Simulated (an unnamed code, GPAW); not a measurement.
# Polarisability and absorbance of two-dimensional BaSrP (model structure), part 2 of 2

Wanted: the polarisability per area and the absorbance of a BaSrP (model structure) sheet. The cell was made here by substitution or stacking, whether or not such a phase is known. The cell is first relaxed with the unnamed code.

GPAW 26.7.0; DFT, PBE, plane-wave PAW (GPAW data sets), scalar-relativistic, RPA, optical limit.

So far: The structure; Relaxation.

### 3. Ground state

The self-consistent density comes first; it also tells whether there is a gap, which decides the occupations and the need for a Drude term.

This step: DFT, PBE, plane-wave PAW (GPAW data sets), scalar-relativistic, ground state (GPAW 26.7.0).

The cell differs from the one that the last finished run ended in (c 29.948 → 18.880 Å).

The input, gs.py:

```python
from ase import Atoms
from ase.dft.bandgap import bandgap
from gpaw import GPAW, PW, FermiDirac

atoms = Atoms(['Ba', 'Sr', 'P'],
              cell=[[4.535560795386, 0.000000000000, 0.000000000000],
                    [2.267780397693, 3.927910869213, 0.000000000000],
                    [0.000000000000, 0.000000000000, 18.879802890000]],
              scaled_positions=[[0.666666666667, 0.666666666667, 0.413663960000],
                                [0.333333333333, 0.333333333333, 0.586336040000],
                                [1.000000000000, 0.000000000000, 0.506220586200]],
              pbc=[True, True, False])
atoms.calc = GPAW(mode=PW(450), xc='PBE', kpts={'size': (6, 6, 1), 'gamma': True},
                  occupations=FermiDirac(0.05), maxiter=150, txt='gs.txt')
print('energy (eV)', atoms.get_potential_energy())
print('Fermi level (eV)', atoms.calc.get_fermi_level())
print('valence electrons', atoms.calc.get_number_of_electrons())
print('gap (eV)', bandgap(atoms.calc, output=None)[0])
print('direct gap (eV)', bandgap(atoms.calc, direct=True, output=None)[0])
atoms.calc.write('gs.gpw')
```

Launch:

```console
$ OMP_NUM_THREADS=1 python gs.py
```

Numbers of over 12 decimals in the logs are rounded to 6 here.

The program printed:

```text
__  _  _
 | _ |_)|_||  |
 |__||  | ||/\| - 26.7.0

Versions:
  Python: 3.12.14
  ASE:    3.29.0
  Numpy:  2.5.5
  Scipy:  1.18.1
  Libxc:  7.0.0

Input parameters:
  mode=PW(ecut=450.000000),
  kpts=MonkhorstPack(size=(6, 6, 1), gamma=True),
  maxiter=150,
  occupations=Occupations(name='fermi-dirac', width=0.05, fixmagmom=False),
  xc=XC(name='PBE')

Diagonalizing LCAO Hamiltonian
Converting LCAO to pw mode

        Sr

            P
              Ba

Atoms  # Å, Bohr magnetons
|   | symbol |        x |        y |         z |    initial magnetic moments |
| 0 |     Ba | 4.535561 | 2.618607 |  7.809894 | ( 0.0000,  0.0000,  0.0000) |
| 1 |     Sr | 2.267780 | 1.309304 | 11.069909 | ( 0.0000,  0.0000,  0.0000) |
| 2 |      P | 4.535561 | 0.000000 |  9.557345 | ( 0.0000,  0.0000,  0.0000) |

Unit cell  # Å
| periodic |        x |        y |         z |   lengths |    angles |
|      yes | 4.535561 | 0.000000 |  0.000000 |  4.535561 | 90.000000 |
|      yes | 2.267780 | 3.927911 |  0.000000 |  4.535561 | 90.000000 |
|       no | 0.000000 | 0.000000 | 18.879803 | 18.879803 | 60.000000 |

Number of symmetries: 6
Symmetry operations  # r_c * U_cc + t_c -> r_c
|   | kind |            matrix            |
| 0 |  E   |  1, 0, 0,  0, 1, 0,  0, 0, 1 |
| 1 |  σ   |  1,-1, 0,  0,-1, 0,  0, 0, 1 |
| 2 |  σ   |  0, 1, 0,  1, 0, 0,  0, 0, 1 |
| 3 |  C3  |  0,-1, 0,  1,-1, 0,  0, 0, 1 |
| 4 |  C3  | -1, 1, 0, -1, 0, 0,  0, 0, 1 |
| 5 |  σ   | -1, 0, 0, -1, 1, 0,  0, 0, 1 |

BZ-sampling:
  Number of BZ points: 36
  Number of IBZ points: 7

  Monkhorst-Pack size: [6, 6, 1]
  Monkhorst-Pack shift: [0.083333, 0.083333, 0.0]

K-points  # in reciprocal-cell coordinates
|   |                                coordinates |     weight |
| 0 | (  0.00000000,   0.00000000,   0.00000000) | 0.02777778 |
| 1 | (  0.16666667,   0.16666667,   0.00000000) | 0.16666667 |
| 2 | (  0.33333333,  -0.33333333,   0.00000000) | 0.05555556 |
| 3 | (  0.33333333,   0.16666667,   0.00000000) | 0.16666667 |
| 4 | (  0.33333333,   0.33333333,   0.00000000) | 0.16666667 |
| 5 | (  0.50000000,   0.33333333,   0.00000000) | 0.33333333 |
| 6 | (  0.50000000,   0.50000000,   0.00000000) | 0.08333333 |

Plane wave coefficients: 7320
Cutoff: 450.000000 eV

Spin-components: 1 (collinear spins)
Bands:           14
Projectors:      16
Spin-degeneracy: 2
Datatype:        complex128

Parallelization:
  kpt:    1
  domain: 1
  band:   1

Density:
  Valence electrons: 25.0
  Components: 1
  Grid points: [24 24 96]
  Charge: 0.0  # |e|

Potential:
  Grid points: [24 24 96]

species:
  Ba:
    name:    Barium
    id:
    Z:       56.0
    valence: 10
    core:    46
    charge:  0.0  # [|e|]
    compensation charges:
      type: gauss
      rc: 0.37  # [Å]
      lmax: 2
    cutoffs:
      filter: 2.06  # [Å]
      core: 2.33  # [Å]
    projectors
    | kind |    occ | energy [eV] | rcut [Å] |
    |   5s |  2.000 |     -33.644 |    1.164 |
    |   6s |  2.000 |      -3.229 |    1.164 |
    |   5p |  6.000 |     -18.744 |    1.164 |
    |    p |        |       0.000 |    1.164 |
    |    d |        |       0.000 |    1.164 |
    |    d |        |      27.211 |    1.164 |

    Using partial waves for Ba as LCAO basis

  Sr:
    name:    Strontium
    id:
    Z:       38.0
    valence: 10
    core:    28
    charge:  0.0  # [|e|]
    compensation charges:
      type: gauss
      rc: 0.40  # [Å]
      lmax: 2
    cutoffs:
      filter: 2.39  # [Å]
      core: 1.85  # [Å]
    projectors
    | kind |    occ | energy [eV] | rcut [Å] |
    |   4s |  2.000 |     -40.883 |    1.291 |
    |   5s |  2.000 |      -3.525 |    1.291 |
    |   4p |  6.000 |     -22.826 |    1.291 |
    |    p |        |       4.386 |    1.291 |
    |    d |        |       0.000 |    1.254 |

    Using partial waves for Sr as LCAO basis

  P:
    name:    Phosphorus
    id:
    Z:       15.0
    valence: 5
    core:    10
    charge:  0.0  # [|e|]
    compensation charges:
      type: gauss
      rc: 0.30  # [Å]
      lmax: 2
    cutoffs:
      filter: 1.69  # [Å]
      core: 1.81  # [Å]
    projectors
    | kind |    occ | energy [eV] | rcut [Å] |
    |   3s |  2.000 |     -13.968 |    0.953 |
    |   3p |  3.000 |      -5.506 |    0.953 |
    |    s |        |      13.244 |    0.953 |
    |    p |        |      21.705 |    0.953 |
    |    d |        |       0.000 |    0.953 |

    Using partial waves for P as LCAO basis

Reference energy: -317077.526178  # eV

eigensolver:
  PPCG
  Converge bands: occupied
  niter=2

density mixing:
  MSR1-Mixer
  Pratt-step length: 0.05
  Maximum mixing coefficient: 0.75
  Old densities: 10
  SVD Regularization: 0.005
  Good broyden scale: 1.0
  Trust region scale: 1.0
  Backstep threshold: 4.0
  History deletion threshold: 6.0
  Fourier metric: weight=20.0, sigma=0.015

occupation numbers:
  Fermi-Dirac:
    width: 0.0500  # eV

poisson solver:
  ecut: 3600.000000  # eV

xc functional:
  name: PBE with 2 nearest neighbor stencil

convergence criteria:
- Maximum [total energy] change in last 3 cyles: 0.0005 eV / valence electron
- Maximum integral of absolute [dens]ity change: 0.0001 electrons / valence electron
- Maximum integral of absolute [eigenst]ate change: 4e-08 eV^2 / valence electron
maximum number of iterations: 150

SCF iterations
|iter     |      energy | eigst |  dens |
|iter:   1||  -12.115937 | -0.11 |       |
|iter:   2||  -11.817967 | -1.45 | -0.97 |
|iter:   3||  -12.619588 | -0.50 | -1.02 |
|iter:   4||  -11.422940 | -0.37 | -0.97 |
|iter:   5||  -10.866778 | -1.35 | -1.17 |
|iter:   6||  -10.868587 | -2.15 | -1.61 |
|iter:   7||  -10.865234c| -3.13 | -2.01 |
|iter:   8||  -10.864158c| -3.63 | -2.45 |
|iter:   9||  -10.864322c| -4.71 | -2.79 |
|iter:  10||  -10.864318c| -5.05 | -3.24 |
|iter:  11||  -10.864329c| -5.56 | -3.27 |
|iter:  12||  -10.864327c| -6.20 | -3.84 |
|iter:  13||  -10.864329c| -6.70 | -4.24c|
|iter:  14||  -10.864329c| -6.99 | -4.86c|
|iter:  15||  -10.864329c| -7.33 | -5.35c|
|iter:  16||  -10.864329c| -7.25 | -5.34c|
|iter:  17||  -10.864328c| -7.41c| -5.55c|

Converged in 17 steps
Energy contributions relative to reference atoms: (reference = -317077.526178)

Energy contributions:
  Kinetic:           8.988738
  Coulomb:          -4.808053
  Zero:             -0.272474
  External:          0.000000
  Xc:              -14.751148
  Entropy:          -0.042782
  Spinorbit:         0.000000
  ----------------------------
  Free energy:     -10.885719
  Extrapolated:    -10.864328

dipole moment: (-17.899844, -10.334480, -0.018723)  # |e|*Ang

Fermi level: 0.352
Eigenvalues  # (at kpt = [0.000, 0.000, 0.000])
| band index |      eig [eV] | occ [0-2] |
|          0 |       -35.976 |     2.000 |
|        ... |               |           |
|          6 |       -13.566 |     2.000 |
|          7 |       -13.566 |     2.000 |
|          8 |        -9.038 |     2.000 |
|          9 |        -2.811 |     2.000 |
|         10 |        -1.481 |     2.000 |
|         11 |        -1.481 |     2.000 |
|         12 |        -0.542 |     2.000 |
|         13 |         0.254 |     1.755 |

No gap
No difference between direct/indirect transitions
vacuum-level: 3.176  # V

--- standard output ---
energy (eV) -10.864328
Fermi level (eV) 0.352242
valence electrons 25.0
gap (eV) 0.0
direct gap (eV) 0.0
```

Numbers from this step:

```
energy       : -10.86 eV
Fermi energy : 0.3522 eV
electrons    : 25
```

There are states at the Fermi level within the smearing, so the occupations stay smeared and the carriers get a Drude term.

### 4. Bands for the response

At the fixed density, many empty bands are solved on the mesh of the response, since the spectrum sums over them.

This step: DFT, PBE, plane-wave PAW (GPAW data sets), scalar-relativistic, bands at fixed density (GPAW 26.7.0).

The input, nscf.py:

```python
from ase.dft.bandgap import bandgap
from gpaw import GPAW, FermiDirac

calc = GPAW('gs.gpw').fixed_density(kpts={'size': (20, 20, 1), 'gamma': True}, nbands=67, convergence={'bands': 61},
                                    occupations=FermiDirac(0.05), txt='nscf.txt')
print('gap (eV)', bandgap(calc, output=None)[0])
print('direct gap (eV)', bandgap(calc, direct=True, output=None)[0])
print('top band over the Fermi level (eV)', min(calc.get_eigenvalues(kpt=k)[60] for k in range(len(calc.get_ibz_k_points()))) - calc.get_fermi_level())
calc.write('full.gpw', mode='all')
```

Launch:

```console
$ OMP_NUM_THREADS=1 python nscf.py
```

The program printed:

```text
Diagonalizing LCAO Hamiltonian
Converting LCAO to pw mode
convergence criteria:
- Maximum integral of absolute [eigenst]ate change: 4e-08 eV^2 / valence electron
maximum number of iterations: 150

SCF iterations
|iter     |      energy | eigst |  dens |
|iter:   1||             | +3.67 |       |
|iter:   2||             | +2.26 |       |
|iter:   3||             | +1.18 |       |
|iter:   4||             | -0.06 |       |
|iter:   5||             | -1.02 |       |
|iter:   6||             | -1.77 |       |
|iter:   7||             | -2.40 |       |
|iter:   8||             | -3.05 |       |
|iter:   9||             | -3.67 |       |
|iter:  10||             | -4.32 |       |
|iter:  11||             | -4.94 |       |
|iter:  12||             | -5.59 |       |
|iter:  13||             | -6.22 |       |
|iter:  14||             | -6.78 |       |
|iter:  15||             | -7.13 |       |
|iter:  16||             | -7.52c|       |
SCF steps: 16
  __  _  _
 | _ |_)|_||  |
 |__||  | ||/\| - 26.7.0

Versions:
  Python: 3.12.14
  ASE:    3.29.0
  Numpy:  2.5.5
  Scipy:  1.18.1
  Libxc:  7.0.0

Input parameters:
  mode=PW(ecut=450.000000),
  convergence={'bands': 61},
  gpts=array([24, 24, 96]),
  kpts=MonkhorstPack(size=(20, 20, 1), gamma=True),
  maxiter=150,
  nbands=67,
  occupations=Occupations(name='fermi-dirac', width=0.05, fixmagmom=False),
  parallel={},
  xc=XC(name='PBE')

--- standard output ---
gap (eV) 0.0
direct gap (eV) 0.0
top band over the Fermi level (eV) 13.134675
```

### 5. Dielectric function, RPA

Local fields let the induced charge screen the field inside the cell, which as a rule lowers ε, most along directions where the density is uneven.

This step: DFT, PBE, plane-wave PAW (GPAW data sets), scalar-relativistic, RPA, optical limit (GPAW 26.7.0).

The input, df.py:

```python
from gpaw.response.df import DielectricFunction

df = DielectricFunction('full.gpw', frequencies={'type': 'nonlinear', 'domega0': 0.03, 'omega2': 8},
                        ecut=80,
                        eta=0.05,
                        nbands=61,
                        truncation='2D',
                        rate=0.2,
                        txt='df.txt')
for direction in ['x', 'z']:
    df.get_polarizability(xc='RPA', direction=direction, filename=f'df_{direction}.csv')
```

Launch:

```console
$ OMP_NUM_THREADS=1 python df.py
```

The program printed:

```text
Using integrator: PointIntegrator
NonLinearFrequencyDescriptor(from 0.000 to 51.018 eV, 468 points)
Nonperiodic BCs:  [False False  True]
Using integrator: PointIntegrator
NonLinearFrequencyDescriptor(from 0.000 to 51.018 eV, 468 points)
Nonperiodic BCs:  [False False  True]
Using integrator: PointIntegrator

Calculating chi0 body with:
    Ground state adapter containing:
    Number of spins: 1
    Number of kpoints: 400
    Number of irreducible kpoints: 44
    Number of completely occupied states: 12
    Number of partially occupied states: 15

    Linear response parametrization:
    q_c: [0.0, 0.0, 0.0]
    Number of frequency points: 468
    Planewave cutoff: 80.0
    Number of bands: 61
    Number of planewaves: 549
    Broadening (eta): 0.05

Integrating chi0 body.

Symmetries of q_c:
    Direct symmetries (Uq -> q): 6
    Indirect symmetries (TUq -> q): 6
In total 12 allowed symmetries.

44 groups of equivalent kpoints. 89.0% reduction.

Integral kind: spectral function

Calculating chi0 optical extensions with:
    Ground state adapter containing:
    Number of spins: 1
    Number of kpoints: 400
    Number of irreducible kpoints: 44
    Number of completely occupied states: 12
    Number of partially occupied states: 15

    Linear response parametrization:
    Number of frequency points: 468
    Planewave cutoff: 80.0
    Number of bands: 61
    Number of planewaves: 549
    Broadening (eta): 0.05
Integrating chi0 head and wings.

Symmetries of q_c:
    Direct symmetries (Uq -> q): 6
    Indirect symmetries (TUq -> q): 6
In total 12 allowed symmetries.

44 groups of equivalent kpoints. 89.0% reduction.

Integral kind: spectral function wings

Calculating drude chi0 with:
    Number of frequency points:468
    Plasma frequency decay rate: 0.2 eV

    Ground state adapter containing:
    Number of spins: 1
    Number of kpoints: 400
    Number of irreducible kpoints: 44
    Number of completely occupied states: 12
    Number of partially occupied states: 15

Symmetries of q_c:
    Direct symmetries (Uq -> q): 6
    Indirect symmetries (TUq -> q): 6
In total 12 allowed symmetries.

44 groups of equivalent kpoints. 89.0% reduction.

Integral kind: intraband
Plasma frequency:
[[1.35-0.j 0.  -0.j 0.  +0.j]
 [0.  -0.j 1.35-0.j 0.  -0.j]
 [0.  +0.j 0.  -0.j 0.01-0.j]]
```

The absorbance of the free sheet, E ∥ x has structure finer than the step of the table below, so its rows give means over 0.5 eV, whole bins alone (the curve runs from 0.619 to 13.1 eV). Peaks (eV: height): 2.55: 7.50, 3.55: 8.28, 3.98: 7.56, 4.84: 6.33, 5.97: 6.95, 6.71: 9.36.

Sum at mesh points, not converged in k. Absorbance of the free sheet, E ∥ x against photon energy; means over each step:

photon energy (eV), absorbance of the free sheet, E ∥ x (%) and a bar from the least value:
```
      1.0       1.31 ##
      1.5       0.93 
      2.0       2.74 ########
      2.5       6.00 ######################
      3.0       4.97 #################
      3.5       6.86 #########################
      4.0       6.08 ######################
      4.5       5.18 ##################
      5.0       5.26 ##################
      5.5       4.80 ################
      6.0       6.46 #######################
      6.5       8.00 ##############################
      7.0       7.18 ###########################
      7.5       5.24 ##################
      8.0       3.57 ###########
      8.5       2.66 #######
      9.0       2.59 #######
      9.5       2.54 #######
     10.0       2.48 #######
     10.5       2.08 #####
     11.0       2.17 #####
     11.5       1.85 ####
     12.0       1.43 ##
     12.5       1.47 ##
```

The Im polarisability per area has structure finer than the step of the table below, so its rows give means over 0.25 eV, whole bins alone (the curve runs from 0.619 to 13.1 eV). Peaks (eV: height): E ∥ x 2.547: 5.01, 3.510: 4.02, 6.548: 2.48; E ∥ z 1.591: 0.506, 2.243: 0.772, 2.624: 0.754, 2.938: 0.791, 3.636: 1.04, 4.156: 0.489, 10.591: 0.428.

Sum at mesh points, not converged in k. Table of Im polarisability per area by photon energy; means over each step:

```csv
photon energy (eV),E ∥ x (Å),E ∥ z (Å)
0.75,5.59,0.195
1.00,1.93,0.0580
1.25,0.984,0.0678
1.50,0.958,0.269
1.75,1.36,0.368
2.00,1.95,0.347
2.25,3.38,0.538
2.50,4.36,0.550
2.75,3.44,0.669
3.00,2.92,0.646
3.25,2.41,0.404
3.50,3.79,0.754
3.75,2.87,0.744
4.00,2.78,0.377
4.25,1.88,0.371
4.50,1.84,0.234
4.75,2.13,0.331
5.00,1.68,0.294
5.25,1.37,0.242
5.50,1.41,0.178
5.75,1.72,0.172
6.00,1.85,0.199
6.25,1.69,0.274
6.50,2.22,0.316
6.75,2.28,0.257
7.00,1.71,0.151
7.25,1.38,0.136
7.50,1.24,0.159
7.75,0.789,0.245
8.00,0.743,0.315
8.25,0.601,0.306
8.50,0.493,0.297
8.75,0.501,0.288
9.00,0.476,0.308
9.25,0.411,0.334
9.50,0.427,0.317
9.75,0.438,0.256
10.00,0.402,0.346
10.25,0.360,0.320
10.50,0.304,0.390
10.75,0.333,0.351
11.00,0.319,0.295
11.25,0.279,0.296
11.50,0.260,0.341
11.75,0.224,0.340
12.00,0.184,0.360
12.25,0.180,0.353
12.50,0.190,0.321
12.75,0.191,0.274
```

### 6. Summary of results

At this level (PBE, RPA) the BaSrP sheet is metallic or nearly so and absorbs 5.0 % of green light at normal incidence. The carriers' damping of 0.2 eV is typed, not computed; it shapes the response at the lowest energies. Spin-orbit coupling is left out although heavy atoms are present. The curves end at 13 eV, about where the summed bands run out. GPAW gives the polarisability directly, with the Coulomb interaction cut off across the sheet. GPAW's carrier term has the form −ωp²/(ω + i·rate)², which damps like twice the rate and fails at low energy, so the curves leave the lowest energies out. The sum runs over mesh points 0.08 Å⁻¹ apart with no interpolation, so peaks are partly noise of the mesh, and the Drude plasma energy, a sum over the Fermi surface, isn't converged.

[Machine, clock and banner lines and Python warnings are left out of the logs.]

[Logs are printed without paths, hosts, clocks, repeated set-up lines and the standing remarks that a program may print on its own settings, such as how far it seeks lower states.]

[Hosts, paths, dates, database ids (printed as entryN), source tags and the programs' standing remarks are cut or masked in the printed files.]
